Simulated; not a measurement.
# LaCoO3 (Pm-3m): Grüneisen parameters, part 2 of 2

Does LaCoO3 (Pm-3m) expand much on heating, by its phonons?

DFT PBEsol, scalar-relativistic, plane waves, PAW; PAW set soft_1.

So far, highest frequency on the path or at a solved wavevector (cm⁻¹): step 2 (the dispersion) 710.

## (4) Phonons at the other volume, volume ratio 0.97

The phonons are repeated at this volume on the same k and q meshes.

Input file input.yaml:

```yaml
crystal:
  lattice:
    - [3.7250959276, 0.0, 0.0]
    - [0.0, 3.7250959276, 0.0]
    - [0.0, 0.0, 3.7250959276]
  atoms:
    - { symbol: La, position: [0.0, 0.0, 0.0] }
    - { symbol: Co, position: [0.5, 0.5, 0.5] }
    - { symbol: O, position: [0.5, 0.5, 0.0] }
    - { symbol: O, position: [0.0, 0.5, 0.5] }
    - { symbol: O, position: [0.5, 0.0, 0.5] }
kpoints:
  mp_grid: { grid: [12, 12, 12] }
hamiltonian:
  xc: pbesol
  pseudopotentials: { kind: paw, paw: { folder: soft_1 }, xc_functional: pbe }
scf:
  occupations: { method: methfessel_paxton, width: 0.2 }
output:
  eigenvalues: true
phonons:
  method: dfpt
  qmesh: [2, 2, 2]
  temperatures: { t_max: 1000, t_step: 50 }
  qpath:
    path:
      - [[0.0, 0.0, 0.0], [0.0, 0.5, 0.0], [0.5, 0.5, 0.0], [0.0, 0.0, 0.0], [0.5, 0.5, 0.5], [0.0, 0.5, 0.0]]
      - [[0.5, 0.5, 0.5], [0.5, 0.5, 0.0]]
    npoints: 10
```

Command:

```bash
$ dft run input.yaml --threads 4 --pin off --max-ram 10240MiB --backend cpu --events-out ev --progress --plain --runs-dir out
```

Numbers of over 12 decimals in the logs are rounded to 6 here.

Output:

```text
[...]
Crystal: 5 atoms, lattice volume = 51.691 Å³
Basis set: ecut = 420 eV, 1021 PW (Γ), exchange–correlation on 50×50×50 points (8 copies of the dense FFT grid, shifted against one another)
Bands: 28, of which v1, the nominal top of the filled ones, is band 23 counted from 1 (22 counted from 0)
Symmetry: 48 space group operations
k-points: 84 of 1728
[...]
SCF iter   1: F=—  HF=-12941.987930 eV  |F-HF|=—  |Δ(HF+E_count)|=         —  Δρ=1.76e-1  dr2=1.14e1  ethr=3.10e-3  ⟨swp⟩=4.2  Hψ=8449  notcnv=0
[...]
SCF iter  12: F=-12940.688368 eV  HF=-12940.688368 eV  |F-HF|=1.82e-12  |Δ(HF+E_count)|=  7.28e-12  S|Δr|=    0.00e0  Δρ=7.62e-8  dr2=3.00e-12  ethr=1.00e-12  ⟨swp⟩=7.4  Hψ=11395  notcnv=0
[...]
SCF 1 converged in 12 iterations: F = -12940.688368 eV  dr2 = 3.00e-12
[...]
SCF iter   3: F=-12940.688368 eV  HF=-12940.688368 eV  |F-HF|=7.28e-12  |Δ(HF+E_count)|=  7.28e-12  S|Δr|=    0.00e0  Δρ=1.87e-7  dr2=9.42e-12  ethr=1.00e-12  ⟨swp⟩=4.4  Hψ=6380  notcnv=0
SCF 2 converged in 3 iterations: F = -12940.688368 eV  dr2 = 9.42e-12
[...]
NSCF: frozen V_eff on 84 k-points
[...]
SCF converged after 12 iterations
[...]
Free energy (F): -12940.688368 eV
[...]
Internal energy: -12940.699419 eV  (E = F + TS)
E sigma→0 (E₀):  -12940.691131 eV
Entropy (-TS):   0.011052 eV (2.210 meV/atom)
Fermi energy:    15.109379 eV
[...]
--- Band table (eV; the first three rows and the last of 84) ---
  k-point 0: bands = [... 19 lower, 13.1524, 13.4283, 13.4283, 13.4283, 14.5344, 14.5344, 17.3048, 17.3048, ... 1 higher]
  k-point 1: bands = [... 19 lower, 13.1024, 13.1568, 13.6107, 13.6107, 14.5388, 14.8687, 17.4238, 17.4598, ... 1 higher]
  k-point 2: bands = [... 19 lower, 12.9735, 13.1688, 13.9874, 13.9874, 14.5476, 15.4327, 17.7290, 17.8490, ... 1 higher]
  k-point 83: bands = [... 19 lower, 13.4318, 15.4155, 15.4155, 15.4155, 18.5795, 18.5795, 18.5795, 18.8222, ... 1 higher]
[...]
ASR residual: 1.050e-4 → 0.000e0 eV/Å²; symmetrization residual: 4.052e-6 eV/Å²
  ASR residual per site (eV/Å²): 2.81e-5 1.05e-4 1.62e-5 1.62e-5 1.62e-5
[...]
--- Phonons (arbitrary-q DFPT): 4 irreducible q on the 2×2×2 mesh ---
[...]
interpolated dispersion: 62 rows × 15 modes
[...]
```

Elapsed: 8.5 min, on 4 threads of Intel Xeon Platinum 8259CL at 2.50GHz (Skylake/Cascade Lake), shared host; peak memory 1.9 GiB.

This step gave:

* sum-rule residual before enforcement: 1.05e-4 eV/Å²
* lowest frequency on the path: -217.5 cm⁻¹
* highest frequency on the path or at a solved wavevector: 750.2 cm⁻¹
* highest optical mode at the zone centre (no LO-TO term): 620.4 cm⁻¹
* lowest optical zone-centre mode: 82.19 cm⁻¹
* lowest mode on the q mesh (acoustic modes at Γ apart): -217.5 cm⁻¹

Frequencies (cm⁻¹) solved at each irreducible wavevector; negative means imaginary. Frequencies by wavevector, by row:

| q in reciprocal lattice units | star | mode 1 | mode 2 | mode 3 | mode 4 | mode 13 | mode 14 | mode 15 |
| --- | --- | --- | --- | --- | --- | --- | --- | --- |
| 0 0 0 | 1 | 0 | 0 | 0 | 82.2 | 620.4 | 620.4 | 620.4 |
| 0 0 -0.5 | 3 | 94.9 | 94.9 | 152.9 | 152.9 | 616.3 | 616.3 | 696.5 |
| 0 -0.5 -0.5 | 3 | -186.9 | 92.7 | 102.6 | 102.6 | 610.1 | 673.2 | 724.3 |
| -0.5 -0.5 -0.5 | 1 | -217.5 | -217.5 | -217.5 | 133.1 | 669.6 | 669.6 | 750.2 |

The highest optical mode at the zone centre (no LO-TO term) is 620.4 cm⁻¹, +42.9 cm⁻¹ against the base run.

## (5) Relaxing at another volume, volume ratio 1.03

The volume is scaled by 1.03 and held; symmetry leaves nothing to relax, so this is a single point. The modes can then be followed against volume.

input.yaml, the sections that differ from step 4:

```yaml
crystal:
  lattice:
    - [3.8003706716, 0.0, 0.0]
    - [0.0, 3.8003706716, 0.0]
    - [0.0, 0.0, 3.8003706716]
  atoms:
    - { symbol: La, position: [0.0, 0.0, 0.0] }
    - { symbol: Co, position: [0.5, 0.5, 0.5] }
    - { symbol: O, position: [0.5, 0.5, 0.0] }
    - { symbol: O, position: [0.0, 0.5, 0.5] }
    - { symbol: O, position: [0.5, 0.0, 0.5] }
output:
  forces: true
  stress: true
  eigenvalues: true
  write_density: true
  write_potential: true
  elf: true
  volumetric_format: npy
# kpoints, hamiltonian, scf: as in step 4
# phonons: removed
```

Output:

```text
[...]
Crystal: 5 atoms, lattice volume = 54.888 Å³
Basis set: ecut = 420 eV, 1045 PW (Γ), exchange–correlation on 54×54×54 points (8 copies of the dense FFT grid, shifted against one another)
Bands: 28, of which v1, the nominal top of the filled ones, is band 23 counted from 1 (22 counted from 0)
Symmetry: 48 space group operations
[...]
k-points: 84 of 1728
[...]
k-point 0: bands = [... 19 lower, 12.1733, 12.3592, 12.3592, 12.3592, 13.3666, 13.3666, 16.1585, 16.1585, ... 1 higher]
  k-point 1: bands = [... 19 lower, 12.0910, 12.1771, 12.5632, 12.5632, 13.3691, 13.6810, 16.2644, 16.2987, ... 1 higher]
  k-point 2: bands = [... 19 lower, 11.9594, 12.1878, 12.9242, 12.9242, 13.3743, 14.2023, 16.5288, 16.6429, ... 1 higher]
  k-point 83: bands = [... 19 lower, 12.4269, 14.2030, 14.2030, 14.2030, 17.1993, 17.1993, 17.1993, 17.3701, ... 1 higher]
[key lines of the parts left out:]
SCF converged after 9 iterations
Free energy (F): -12940.691881 eV
Fermi energy:    13.931696 eV
P = ⅓ Tr σ = -5.9714 GPa (-59.714 kbar)
```

Run time: 5 s. Hardware: 4 threads; peak memory 0.51 GiB.

This step gave:

| Quantity | Value |
| --- | --- |
| pressure | -5.971 GPa |
| volume per atom | 10.98 Å³ |

The run ends at a pressure of -5.97 GPa.

## (6) Phonons at the other volume, volume ratio 1.03

The phonons are repeated at this volume on the same k and q meshes.

input.yaml, the sections that differ from step 5:

```yaml
output:
  eigenvalues: true
phonons:
  method: dfpt
  qmesh: [2, 2, 2]
  temperatures: { t_max: 1000, t_step: 50 }
  qpath:
    path:
      - [[0.0, 0.0, 0.0], [0.0, 0.5, 0.0], [0.5, 0.5, 0.0], [0.0, 0.0, 0.0], [0.5, 0.5, 0.5], [0.0, 0.5, 0.0]]
      - [[0.5, 0.5, 0.5], [0.5, 0.5, 0.0]]
    npoints: 10
# crystal, kpoints, hamiltonian, scf: as in step 5
```

Output:

```text
[...]
Crystal: 5 atoms, lattice volume = 54.888 Å³
Basis set: ecut = 420 eV, 1045 PW (Γ), exchange–correlation on 54×54×54 points (8 copies of the dense FFT grid, shifted against one another)
Bands: 28, of which v1, the nominal top of the filled ones, is band 23 counted from 1 (22 counted from 0)
Symmetry: 48 space group operations
k-points: 84 of 1728
[...]
k-point 83: bands = [... 19 lower, 12.4269, 14.2031, 14.2031, 14.2031, 17.1995, 17.1995, 17.1995, 17.3702, ... 1 higher]
[...]
ASR residual: 3.253e-5 → 0.000e0 eV/Å²; symmetrization residual: 3.787e-6 eV/Å²
  ASR residual per site (eV/Å²): 1.52e-6 3.25e-5 2.87e-5 2.87e-5 2.87e-5
[...]
--- Phonons (arbitrary-q DFPT): 4 irreducible q on the 2×2×2 mesh ---
[...]
interpolated dispersion: 62 rows × 15 modes
[...]
[key lines of the parts left out:]
SCF converged after 12 iterations
Free energy (F): -12940.691881 eV
Fermi energy:    13.931770 eV
```

The job ended after 10 min (4 threads; peak memory 1.9 GiB).

Numbers from this step:

```yaml
sum_rule_residual_before_enforcement: 3.25e-5 eV/Å²
lowest_frequency_on_the_path: -227.1 cm⁻¹
highest_frequency_on_the_path_or_at_a_solved_wavevector: 672.9 cm⁻¹
highest_optical_mode_at_the_zone_centre_no_lo_to_term: 537.0 cm⁻¹
lowest_optical_zone_centre_mode: -48.73 cm⁻¹
lowest_mode_on_the_q_mesh_acoustic_modes_at_gamma_apart: -227.1 cm⁻¹
```

The highest optical mode at the zone centre (no LO-TO term) is 537.0 cm⁻¹, -40.5 cm⁻¹ against the base run.

## (7) Grüneisen parameters

The Grüneisen parameter of a mode is minus the logarithmic change of its frequency with volume, −d ln ω / d ln V; weighted by heat capacity it gives the expansion.

This step gave:

| Property | Result |
| --- | --- |
| bulk modulus | 217 GPa |

The phonon branches at the labelled points (cm⁻¹):

| point | branch 1 | branch 2 | branch 3 | branch 4 | branch 12 | branch 13 | branch 14 | branch 15 |
| --- | --- | --- | --- | --- | --- | --- | --- | --- |
| Γ | 0 | 0 | 0 | 43 | 185 | 578 | 578 | 578 |
| halfway | 70 | 70 | 98 | 98 | 275 | 574 | 574 | 616 |
| X | 86 | 86 | 131 | 131 | 353 | 572 | 572 | 656 |
| halfway | -154 | 84 | 99 | 116 | 357 | 568 | 607 | 664 |
| M | -197 | 68 | 68 | 81 | 382 | 564 | 632 | 684 |
| halfway | -124 | 81 | 110 | 112 | 306 | 571 | 602 | 628 |
| Γ | 0 | 0 | 0 | 43 | 185 | 578 | 578 | 578 |
| halfway | -146 | -50 | -50 | 109 | 301 | 599 | 599 | 640 |
| R | -223 | -223 | -223 | 115 | 359 | 627 | 627 | 710 |
| halfway | -178 | -104 | -84 | 98 | 333 | 597 | 610 | 672 |
| X | 86 | 86 | 131 | 131 | 353 | 572 | 572 | 656 |
| jump to R | -223 | -223 | -223 | 115 | 359 | 627 | 627 | 710 |
| halfway | -210 | -156 | -156 | 102 | 344 | 599 | 630 | 693 |
| M | -197 | 68 | 68 | 81 | 382 | 564 | 632 | 684 |

The same for volume x 0.97:

| point | branch 1 | branch 2 | branch 3 | branch 4 | branch 12 | branch 13 | branch 14 | branch 15 |
| --- | --- | --- | --- | --- | --- | --- | --- | --- |
| Γ | 0 | 0 | 0 | 82 | 195 | 620 | 620 | 620 |
| X | 95 | 95 | 153 | 153 | 366 | 616 | 616 | 696 |
| M | -187 | 93 | 103 | 103 | 399 | 610 | 673 | 724 |
| Γ | 0 | 0 | 0 | 82 | 195 | 620 | 620 | 620 |
| R | -218 | -218 | -218 | 133 | 379 | 670 | 670 | 750 |
| X | 95 | 95 | 153 | 153 | 366 | 616 | 616 | 696 |
| R | -218 | -218 | -218 | 133 | 379 | 670 | 670 | 750 |
| M | -187 | 93 | 103 | 103 | 399 | 610 | 673 | 724 |

The same for volume x 1.03:

| point | branch 1 | branch 2 | branch 3 | branch 4 | branch 12 | branch 13 | branch 14 | branch 15 |
| --- | --- | --- | --- | --- | --- | --- | --- | --- |
| Γ | -49 | -49 | -49 | 0 | 177 | 537 | 537 | 537 |
| X | 70 | 70 | 114 | 114 | 341 | 529 | 529 | 618 |
| M | -204 | -27 | -27 | 69 | 367 | 519 | 592 | 646 |
| Γ | -49 | -49 | -49 | 0 | 177 | 537 | 537 | 537 |
| R | -227 | -227 | -227 | 95 | 340 | 586 | 586 | 673 |
| X | 70 | 70 | 114 | 114 | 341 | 529 | 529 | 618 |
| R | -227 | -227 | -227 | 95 | 340 | 586 | 586 | 673 |
| M | -204 | -27 | -27 | 69 | 367 | 519 | 592 | 646 |

## (8) What came out

```json
{"bulk modulus": "217 GPa"}
```

**Reading.** No expansion is given, because modes are imaginary at one volume or more. The highest optical mode at Γ goes from 620 to 537 cm⁻¹ as the cell grows, a Grüneisen parameter of 2.41. Branches are matched by rank, so values near crossings are rough. The q mesh stands for a supercell only 7.5 Å across, so branches between the solved wavevectors are rough. With no gap, or one that is small against the smearing, the frequencies hang on the k mesh and the smearing, most of all near Kohn anomalies. The phonon runs are without spin polarisation, although Co often carries a moment. Spin-orbit coupling is left out, which can matter for the heavy elements here. The PAW files were made for PBE and serve the other functionals too.

[Logs are printed without paths, hosts, clocks, repeated set-up lines and the standing remarks that a program may print on its own settings, such as how far it seeks lower states.]

[Hosts, paths, dates, database ids (printed as entryN), source tags and the programs' standing remarks are cut or masked in the printed files.]
